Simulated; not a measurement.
## Where Mg_Ga puts its levels in the gap of GaN (P6_3mc)

Wanted: the transition levels of a substitutional impurity in GaN (P6_3mc), from a cell of 128 host atoms with 1 Ga taken out and 1 Mg put in.

Main program and level: unnamed code; place-levels on HSE06 form with 0.31 exact exchange runs: charge-transition levels and formation energies with image-charge correction and potential alignment at the atomic sites.

**What experiment says.**

For GaN, wurtzite (literature experimental value, sample not described, 2 K), “On the origin of Blue Luminescence in Mg doped GaN” (2017, arxiv:1708.04036) quotes earlier work: band gap (band gap at 2 K) 3.51 eV [Literature value quoted for comparison without method or sample details; may be an …].

Report form: the programs' logs are mostly left out.

In doubt: the hybrid run may have settled on a false gap or state (in some of the runs), so the values of those runs are not to be relied on.

**1. Starting point**

The cell holds 128 atoms: 63 Ga, 64 N and 1 Mg. Cell: a = 15.131 Å, b = 15.131 Å, c = 12.158 Å, α = 125.7°, β = 125.7°, γ = 93.6°. It derives from GaN (space group P6_3mc). Nearest the centre at fractional (0.416, 0.583, 0.500): Mg55 at 0.00 Å, N121 at 1.95 Å, N12 at 1.95 Å, N59 at 1.95 Å, N125 at 1.95 Å, Ga51 at 3.18 Å, Ga2 at 3.18 Å, Ga114 at 3.18 Å.

Known beforehand: the electronic dielectric constant, (5.84, 5.84, 6.02), and the static one, (10.09, 10.09, 11.20), from a response run on this crystal (DFPT, PBEsol) at that run's own cell.

The cell's shortest repeat is 12.2 Å.

**2. What was run first**

Levels follow from differences of total energies between charge states, each relaxed by itself.

Each atom starts 0.05 Å or so off its site in a random direction: a symmetric start keeps its symmetry, and would miss off-centre moves and Jahn–Teller distortions. Forces are taken at one point at (¼, ¼, ¼). The cell holds 1 electron more than the neutral one, with a uniform background that keeps it neutral on the whole.

One state's input; the others differ in charge, spin, start and seed, and in occupations where the table says so.

Input file qm1.relax/input.yaml:

```yaml
crystal:
  lattice:
    - [-4.77691746, 2.75795458, 5.17806031]
    - [4.77691746, -2.75795458, 5.17806031]
    - [1.59230582, 2.75795458, -5.17806031]
  atoms:
    - { symbol: Ga, position: [0.41611, 0.082776, 0.0] }
    - { symbol: Ga, position: [0.41611, 0.582776, 0.5] }
    - { symbol: Ga, position: [0.91611, 0.082776, 0.5] }
    - { symbol: Ga, position: [0.91611, 0.582776, 0.0] }
    - { symbol: Ga, position: [0.332776, 0.16611, 0.5] }
    - { symbol: Ga, position: [0.332776, 0.66611, 0.0] }
    - { symbol: Ga, position: [0.832776, 0.16611, 0.0] }
    - { symbol: Ga, position: [0.832776, 0.66611, 0.5] }
    - { symbol: "N", position: [0.104724, 0.27139, 0.5] }
    - { symbol: "N", position: [0.104724, 0.77139, 0.0] }
    - { symbol: "N", position: [0.604724, 0.27139, 0.0] }
    - { symbol: "N", position: [0.604724, 0.77139, 0.5] }
    - { symbol: "N", position: [0.02139, 0.354724, 0.0] }
    - { symbol: "N", position: [0.02139, 0.854724, 0.5] }
    - { symbol: "N", position: [0.52139, 0.354724, 0.5] }
    - { symbol: "N", position: [0.52139, 0.854724, 0.0] }
  supercell: [2, 2, 2]
  defects: [{ substitution: { at: 54, symbol: Mg } }]
total_charge: -1
basis:
  ecutwfc: 420
  xc_grid: 2
hamiltonian:
  xc: pbesol
kpoints:
  mp_grid: { grid: [1, 1, 1], shift: [0.25, 0.25, 0.25] }
scf:
  occupations: { method: fixed }
  max_iter: 100
output:
  forces: true
  charged_corrections:
    epsilon: [5.84, 5.84, 6.02]
    static_epsilon: [10.09, 10.09, 11.2]
    defect_position: [0.416389, 0.583055, 0.5]
relax:
  f_tol: 0.02
  max_steps: 60
  random_displacement: { amplitude: 0.05, seed: 11 }
checkpoint:
  write: "../qm1.relax.run"
  compress: false
  write_wavefunctions: true
  write_every: 100000
```

The run is started by

```console
dft run input.yaml --threads 10 --pin off --max-ram 65945MiB --backend cuda --events-out ev --progress --plain --runs-dir out
```

Exact exchange opens the gap and lessens the self-interaction that spreads bound carriers; this run is a single point that starts from the saved hybrid relaxation.

The run of this state that the levels use, under HSE06 form with 0.31 exact exchange:

Input file qm1.hybq/input.yaml:

```yaml
crystal:
  checkpoint: "../qm1.hrelax.run"
  host: checkpoint
total_charge: -1
basis:
  ecutwfc: 420
  xc_grid: 2
hamiltonian:
  xc: { preset: hse06, exx: 0.31 }
kpoints:
  mp_grid: { grid: [1, 1, 1], shift: [0.25, 0.25, 0.25] }
scf:
  occupations: { method: fixed }
  max_iter: 100
output:
  forces: true
  charged_corrections:
    epsilon: [5.84, 5.84, 6.02]
    static_epsilon: [10.09, 10.09, 11.2]
    defect_position: [0.416389, 0.583055, 0.5]
  eigenvalues: true
checkpoint:
  read: "../qm1.hrelax.run"
  write: "../qm1.hybq.run"
  compress: false
  write_wavefunctions: false
  write_every: 100000
```

Relaxations under PBEsol at one point at (¼, ¼, ¼); times on 1 × NVIDIA H100 80GB HBM3 with 10 threads of AMD EPYC 7R13 (Zen 3), shared host:

| charge | moment (μB) | occupations | outcome | steps | largest displacement against the far atoms (Å) | time |
| --- | --- | --- | --- | --- | --- | --- |
| −1 | 0 | fixed | converged | 4 | 0.09 | 8.7 s |
| 0 | 1 | fixed | converged | 5 | 0.10 | 15 s |

Relaxations under HSE06 form with 0.31 exact exchange at the zone centre alone; times on 1 × NVIDIA H100 80GB HBM3 with 10 threads of AMD EPYC 7R13 (Zen 3), shared host:

| charge | moment (μB) | occupations | outcome | steps | largest displacement against the far atoms (Å) | time |
| --- | --- | --- | --- | --- | --- | --- |
| −1 | 0 | fixed | converged | 3 | 0.10 | 32 s |
| 0 | 1 | fixed | converged | 4 | 0.11 | 87 s |

Single points under HSE06 form with 0.31 exact exchange at one point at (¼, ¼, ¼); times on 1 × NVIDIA H100 80GB HBM3 with 10 threads of AMD EPYC 7R13 (Zen 3), shared host:

| charge | moment (μB) | occupations | outcome | time |
| --- | --- | --- | --- | --- |
| −1 | 0 | fixed | converged | 35 s |
| 0 | 1 | fixed | converged | 88 s |

Distances (Å) from Mg55 to the nearest atoms after relaxation with HSE06 form with 0.31 exact exchange:

| charge | moment (μB) | 1. | 2. | 3. | 4. | 5. | 6. |
| --- | --- | --- | --- | --- | --- | --- | --- |
| −1 | 0 | N 2.04 | N 2.04 | N 2.04 | N 2.05 | Ga 3.16 | Ga 3.16 |
| 0 | 1 | N 2.02 | N 2.04 | N 2.06 | N 2.06 | Ga 3.16 | Ga 3.17 |

**3. place-levels, PBEsol**

PBEsol is run to see how far the result rests on the functional, though not on the errors that semilocal functionals share; the sampling changes too, to a 2×2×2 shifted mesh, so differences hold both changes.

Input file qm1.semi/input.yaml:

```yaml
crystal:
  checkpoint: "../qm1.relax.run"
  host: checkpoint
total_charge: -1
basis:
  ecutwfc: 420
  xc_grid: 2
hamiltonian:
  xc: pbesol
kpoints:
  mp_grid: { grid: [2, 2, 2], shift: [0.5, 0.5, 0.5] }
scf:
  occupations: { method: fixed }
  max_iter: 100
output:
  forces: true
  charged_corrections:
    epsilon: [5.84, 5.84, 6.02]
    static_epsilon: [10.09, 10.09, 11.2]
    defect_position: [0.416389, 0.583055, 0.5]
  eigenvalues: true
  eigenstates: { localisation: true }
  populations: true
checkpoint:
  read: "../qm1.relax.run"
  write: "../qm1.semi.run"
  compress: false
  write_wavefunctions: false
  write_every: 100000
```

It took 14 s on 1 × NVIDIA H100 80GB HBM3 with 10 threads of AMD EPYC 7R13 (Zen 3), shared host; peak memory 4.1 GiB; 97 s of CPU time.

Input file levels.semi.yaml:

```yaml
host:
  run: host.semi.run
states: [qm1.semi.run, q0_M1.semi.run]
geometry_from:
  qm1.semi.run: qm1.relax.run
  q0_M1.semi.run: q0_M1.relax.run
  host.semi.run: host.relax.run
chemical_potentials:
  Ga:
    energy: -3743.200989
    dataset: "<sha256 of the dataset>"
  Mg:
    energy: -1912.053531
    dataset: "<sha256 of the dataset>"
```

The run is started by

```console
dft place-levels levels.semi.yaml -- --threads 10 --pin off --max-ram 65945MiB
```

Elapsed: 0.2 s, on 10 threads.

Under PBEsol the gap is 1.89 eV, (0/−1) 0.09 eV.

**4. place-levels, HSE06 form with 0.31 exact exchange, the zone centre alone**

Input file qm1.hyb/input.yaml:

```yaml
crystal:
  checkpoint: "../qm1.hrelax.run"
  host: checkpoint
total_charge: -1
basis:
  ecutwfc: 420
  xc_grid: 2
hamiltonian:
  xc: { preset: hse06, exx: 0.31 }
kpoints:
  mp_grid: { grid: [1, 1, 1] }
scf:
  occupations: { method: fixed }
  max_iter: 100
output:
  forces: true
  charged_corrections:
    epsilon: [5.84, 5.84, 6.02]
    static_epsilon: [10.09, 10.09, 11.2]
    defect_position: [0.416389, 0.583055, 0.5]
  eigenvalues: true
  eigenstates: { localisation: true }
  populations: true
checkpoint:
  read: "../qm1.hrelax.run"
  write: "../qm1.hyb.run"
  compress: false
  write_wavefunctions: false
  write_every: 100000
```

Elapsed: 15 s, on 1 × NVIDIA H100 80GB HBM3 with 10 threads; peak memory 3.2 GiB; 55 s of CPU time.

Input file levels.hyb.yaml:

```yaml
host:
  run: host.hyb.run
states: [qm1.hyb.run, q0_M1.hyb.run]
geometry_from:
  qm1.hyb.run: qm1.hrelax.run
  q0_M1.hyb.run: q0_M1.hrelax.run
  host.hyb.run: host.hrelax.run
```

The run is started by

```console
dft place-levels levels.hyb.yaml -- --threads 10 --pin off --max-ram 65945MiB
```

Wall time 0.21 s (10 threads).

Under HSE06 form with 0.31 exact exchange the gap is 3.56 eV, (0/−1) 0.34 eV; the stage before (PBEsol, at other k-points) gave a gap of 1.89 eV and levels within 0.25 eV of these.

**5. place-levels, HSE06 form with 0.31 exact exchange, one point at (¼, ¼, ¼)**

A charged cell interacts with its images and the background, and its potential has another zero than the host's. place-levels removes the first by a point-charge model, screened by the static dielectric constant since the ions have relaxed around the charge, and the second by comparing potentials at atoms far from the defect.

The host is a run of the defect-free crystal in the same cutoffs, grids and k-points, so that basis and sampling errors cancel in part in the differences. The host is run in a cell of 16 atoms on a matching mesh. Its band edges are searched through the zone by a band path, so the gap is smaller than, or equal to, that on the mesh.

Input file levels.hybq.yaml:

```yaml
host:
  run: host.hybq.run
states: [qm1.hybq.run, q0_M1.hybq.run]
geometry_from:
  qm1.hybq.run: qm1.hrelax.run
  q0_M1.hybq.run: q0_M1.hrelax.run
  host.hybq.run: host.hrelax.run
```

The run is started by

```console
dft place-levels levels.hybq.yaml -- --threads 10 --pin off --max-ram 65945MiB
```

Run time: 0.17 s. Hardware: 10 threads.

Under HSE06 form with 0.31 exact exchange the gap is 3.50 eV, (0/−1) 0.22 eV; the stage before (HSE06 form with 0.31 exact exchange, at other k-points) gave a gap of 3.56 eV and levels within 0.12 eV of these.

Levels between the charges placed, in eV above the valence top:

|  | gap (eV) | (0/−1) |
| --- | --- | --- |
| HSE06 form with 0.31 exact exchange | 3.50 | 0.22 |

Corrections by state:

| charge | moment (μB) | image terms and alignment (eV) | band filling (eV) | ε used | over the lowest of its charge, as the program ranks them, band filling apart (eV) |
| --- | --- | --- | --- | --- | --- |
| 0 | 1.0 | 0.000 | - | - | 0.000 |
| −1 | 0.0 | 0.215 | - | principal values (10.09, 10.09, 11.20) | 0.000 |

From the program's caveats on the states, each cut to its opening words:

- charge 0 (1 μB): flagged: gap may close across zone
- charge 0 (1 μB): flagged: stability check not made
- charge −1: how wide its charge is, is not read beside other atoms or cores, and a band state would take no correction

**6. Cost and result**

Levels between neighbouring charges, in eV above each run's own valence top:

|  | gap (eV) | (0/−1) | GPU time a state at this stage (restarts are quicker than cold starts) |
| --- | --- | --- | --- |
| PBEsol, 2×2×2 shifted mesh | 1.89 | 0.09 | 23 s |
| HSE06 form with 0.31 exact exchange, zone centre alone | 3.56 | 0.34 | 42 s |
| HSE06 form with 0.31 exact exchange, (¼, ¼, ¼) | 3.50 | 0.22 | 62 s |

**7. Results**

```
gap of the host                                                          : 3.50 eV (HSE06 form with 0.31 exact exchange)
level (0/minus 1)                                                        : 0.22 eV above the valence top
lowest of the charges placed, just above the valence top (0.02 eV)       : 0
lowest of the charges placed, just below the conduction bottom (0.02 eV) : −1
```

**Reading.** Of the charges placed (−1 and 0), the lowest changes at 0.22 eV (0/−1) above the valence top, in a gap of 3.50 eV. Charges above 0 and below −1 were not placed, so these runs say nothing of levels that involve them. States placed: 0 at 1 μB; −1 at 0 μB. Other spin states or structures, where not listed, weren't placed. Under HSE06 form with 0.31 exact exchange, the change of sampling (the zone centre alone against one point at (¼, ¼, ¼)) moves a level by 0.12 eV, which is the scale of doubt on levels at the coarser sampling. Keep in mind: one k-point off the zone centre stands for the whole zone; force components of up to 0.24 eV/Å remain in a run at the final settings.

Comparison with the measured values:

```
                             quantity  measured           PBEsol  HSE06 form with 0.31 exact exchange
band gap (least gap of the host) (eV)      3.51  1.89 (-1.62 eV)                      3.50 (-0.01 eV)
```

Measured values from arxiv:1708.04036 (2017).

Verdict: For the band gap, of the levels listed nearest comes HSE06 form with 0.31 exact exchange (-0.01 eV, good agreement) and farthest PBEsol (-1.62 eV, a clear miss). Zero-point and thermal motion shift the measured gap.

[Logs are printed without paths, hosts, clocks, repeated set-up lines and the standing remarks that a program may print on its own settings, such as how far it seeks lower states.]

[Hosts, paths, dates, database ids (printed as entryN), source tags and the programs' standing remarks are cut or masked in the printed files.]

[Where a table of states has a column of steps, it counts the stored structures, which are thinned; the runs took as many ionic steps or more.]

[A defect's name tells the site on which it was built; relaxed atoms can leave that site.]

[For some hosts the program warned that the k-mesh of the response run may be too coarse for force constants and the static dielectric constant; such warnings are not shown here.]
